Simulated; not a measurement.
# Angle-resolved view of the (211) face of bcc Na (12-atom slab), part 4 of 4

Wanted: the bands by layer, the work function or ionisation potential, and valence spectra of the (211) face of bcc Na (12-atom slab).

DFT, PBEsol, plane-wave PAW, default files, scalar-relativistic.

So far, work function, upper face (eV): step 3 (relaxation) 2.74; step 4 (layer-resolved bands, DOS and potential) 2.73; step 5 (before relaxation) 2.66.

**6. Other settings**

This step: DFT, PBEsol, plane-wave PAW, default files, scalar-relativistic; changed: scf.algorithm = "direct_min", accuracy = "low".

Other settings are tried.

Input file input.yaml:

```yaml
crystal:
  lattice:
    - [7.1008936762, 0.0, 0.0]
    - [-9.0375010423, 3.1624665862, 0.0]
    - [0.0, 0.0, 32.2293109774]
  atoms:
    - { symbol: Na, position: [0.0171717172, 0.0171717172, 0.7787408121] }
    - { symbol: Na, position: [0.5798480604, 0.0798480604, 0.7382880692] }
    - { symbol: Na, position: [0.4179574913, 0.4179574913, 0.681242944] }
    - { symbol: Na, position: [0.0356052358, 0.5356052358, 0.6342564844] }
    - { symbol: Na, position: [0.75, 0.75, 0.581360063] }
    - { symbol: Na, position: [0.416666667, 0.916666667, 0.527120021] }
    - { symbol: Na, position: [0.083333333, 0.083333333, 0.472879979] }
    - { symbol: Na, position: [0.75, 0.25, 0.418639937] }
    - { symbol: Na, position: [0.4643947642, 0.4643947642, 0.3657435156] }
    - { symbol: Na, position: [0.0820425087, 0.5820425087, 0.318757056] }
    - { symbol: Na, position: [0.9201519396, 0.9201519396, 0.2617119308] }
    - { symbol: Na, position: [0.4828282828, 0.9828282828, 0.2212591879] }
kpoints:
  mp_grid: { grid: [16, 16, 1] }
scf:
  occupations: { method: fermi_dirac, width: 0.05 }
  n_extra_bands: 25
  algorithm: direct_min
hamiltonian:
  xc: pbesol
  pseudopotentials: { kind: paw }
output:
  forces: true
  write_potential: true
  volumetric_format: []
  dos:
    projected: true
    de: 0.05
    e_range: [-30, 12]
    method: { smearing: { sigma: 0.15, scheme: gaussian } }
accuracy: low
```

Run with:

```sh
$ dft run input.yaml --threads 4 --pin off --max-ram 12288MiB --backend cpu --events-out ev --progress --plain --runs-dir out
```

Numbers of over 12 decimals in the logs are rounded to 6 here.

Log:

```text
[...]
Crystal: 12 atoms, lattice volume = 723.752 Å³
Basis set: ecut = 420 eV, 14047 PW (Γ), FFT grids on a1+a2, −2a1−a2, a3, exchange–correlation on 50×90×432 points (8 copies of the dense FFT grid, shifted against one another)
Bands: 79, of which v1, the nominal top of the filled ones, is band 54 counted from 1 (53 counted from 0)
Symmetry: 4 space group operations
[...]
k-points: 81 of 256
[...]
SCF iter   1: F=—  HF=-17709.797548 eV  |F-HF|=—  |Δ(HF+E_count)|=         —  Δρ=2.09e-3  dr2=1.43e0  ethr=1.77e-3  ⟨swp⟩=13.1  Hψ=35345  notcnv=0
[...]
SCF iter   9: F=-17709.737443 eV  HF=-17709.737443 eV  |F-HF|=4.37e-11  |Δ(HF+E_count)|=  1.09e-11  Δρ=4.34e-9  dr2=5.36e-14  ethr=1.64e-12 (applied; sched 1.00e-12)  ⟨swp⟩=2.0  Hψ=10895  notcnv=0
SCF 1 converged in 9 iterations: F = -17709.737443 eV  dr2 = 5.36e-14
[...]
SCF converged after 9 iterations
Stability not checked: this state was not tested for a lower state beside it, because a direct minimisation reached the state, and no test of it is asked (direct_minimisation; see scf.lower_state_search)
Free energy (F): -17709.737443 eV
[...]
Internal energy: -17709.691636 eV  (E = F + TS)
E sigma→0 (E₀):  -17709.714539 eV
Entropy (-TS):   -0.045807 eV (-3.817 meV/atom)
Fermi energy:    0.057076 eV
[...]
--- Forces (eV/Å), atoms counted from 1 ---
  atom   1  Na     0.00012767    -0.00020849     0.00711899
  atom   2  Na     0.00127437    -0.00208103     0.00373681
  atom   3  Na     0.00223157    -0.00364413     0.00089639
  atom   4  Na     0.00060080    -0.00098110     0.00078735
  atom   5  Na    -0.00634955     0.01036877    -0.08815182
  atom   6  Na     0.00195129    -0.00318644     0.00281702
  atom   7  Na    -0.00195129     0.00318644    -0.00281702
  atom   8  Na     0.00634955    -0.01036877     0.08815182
  atom   9  Na    -0.00060080     0.00098110    -0.00078735
  atom  10  Na    -0.00223157     0.00364413    -0.00089639
  atom  11  Na    -0.00127437     0.00208103    -0.00373681
  atom  12  Na    -0.00012767     0.00020849    -0.00711899
  max |Σ_I F_I| component: 3.47e-18 eV/Å
--- Band table (eV; the first three rows and the last of 81) ---
  k-point 0: bands = [... 50 lower, -2.5109, -1.9897, -1.3271, -0.5470, 0.2313, 0.7715, 0.9208, 1.0255, ... 21 higher]
  k-point 1: bands = [... 50 lower, -2.4511, -1.9304, -1.2685, -0.4896, 0.2860, 0.5076, 0.6717, 1.0533, ... 21 higher]
  k-point 2: bands = [... 50 lower, -2.2719, -1.7529, -1.0932, -0.3183, 0.2024, 0.3510, 0.4751, 0.7646, ... 21 higher]
  k-point 80: bands = [... 50 lower, -1.8792, -1.8792, -1.4773, -1.4773, -0.9615, -0.9615, -0.2952, -0.2952, ... 21 higher]
```

The job ended after 8.7 min (4 threads of Arm Neoverse V2, shared host; peak memory 7.8 GiB; 34 min of CPU time).

Residual by cycle:

cycle, log10 residual and a bar from the least value:
```
        1        0.2 ##############################
        2        0.0 ##############################
        3       -2.6 ########################
        4       -5.2 ##################
        5       -6.6 ###############
        6       -9.1 #########
        7      -10.5 ######
        8      -11.8 ###
        9      -13.3
```

The setting was moved on purpose (scf.algorithm = "direct_min" and accuracy = "low"), yet the run converged, and its energy lies within 1 meV an atom of the base run's, at the same geometry.

Side by side:

| quantity | this run | sound run | difference |
| --- | --- | --- | --- |
| free energy (eV) | -17709.74 | -17709.74 | -3.8e-8 |
| energy at zero smearing (eV) | -17709.71 | -17709.71 | -2.3e-8 |
| smearing term TS (eV) | 0.045807 | 0.045807 | 3.0e-8 |
| Fermi energy (eV) | 0.057076 | 0.056996 | 8.0e-5 |
| gap by band count (eV) | -2.1685 | -2.1685 | 1.8e-5 |
| work function, upper face (eV) | 2.7306 | 2.7308 | -2.0e-4 |
| work function, lower face (eV) | 2.7306 | 2.7308 | -2.0e-4 |

**7. Summary of results**

```json
{"work function": "2.73 eV"}
```

What this shows: The Fermi level of the (211) face of bcc Na (12-atom slab) lies 2.73 eV below the vacuum. No level with weight over 0.3 between −3.0 and 3.0 eV at the labelled points has over 36 % of its weight in the top region and under 6 % in the middle, the test used here for a surface state; levels near these limits can still be surface states of a thicker slab. At 21.2 eV the valence spectrum has its highest listed peak within 10.8 eV at 0.3 eV (Na 3s). At 1486.7 eV the valence spectrum has its highest listed peak within 13 eV at 0.3 eV (Na 3s), and the deeper Na 2p line at 24.9 eV is higher still (without the spin–orbit splitting that a measurement shows). The shell named is the one with most of the intensity, cross sections included, not always the one with most states there. In the main run, from 1486.7 eV towards hard X-rays the Na 3s share grows by 10 points, as its cross section falls more slowly with photon energy than those of the shells it gains on. With the starting positions, the work function moves from 2.73 to 2.66 eV.

[Logs are printed without paths, hosts, clocks, repeated set-up lines and the standing remarks that a program may print on its own settings, such as how far it seeks lower states.]

[Hosts, paths, dates, database ids (printed as entryN), source tags and the programs' standing remarks are cut or masked in the printed files.]

[Maps of the electrostatic potential energy from the program leave out the sawtooth potential of an applied field or a dipole correction, so their vacuum need not be flat; work functions include it.]
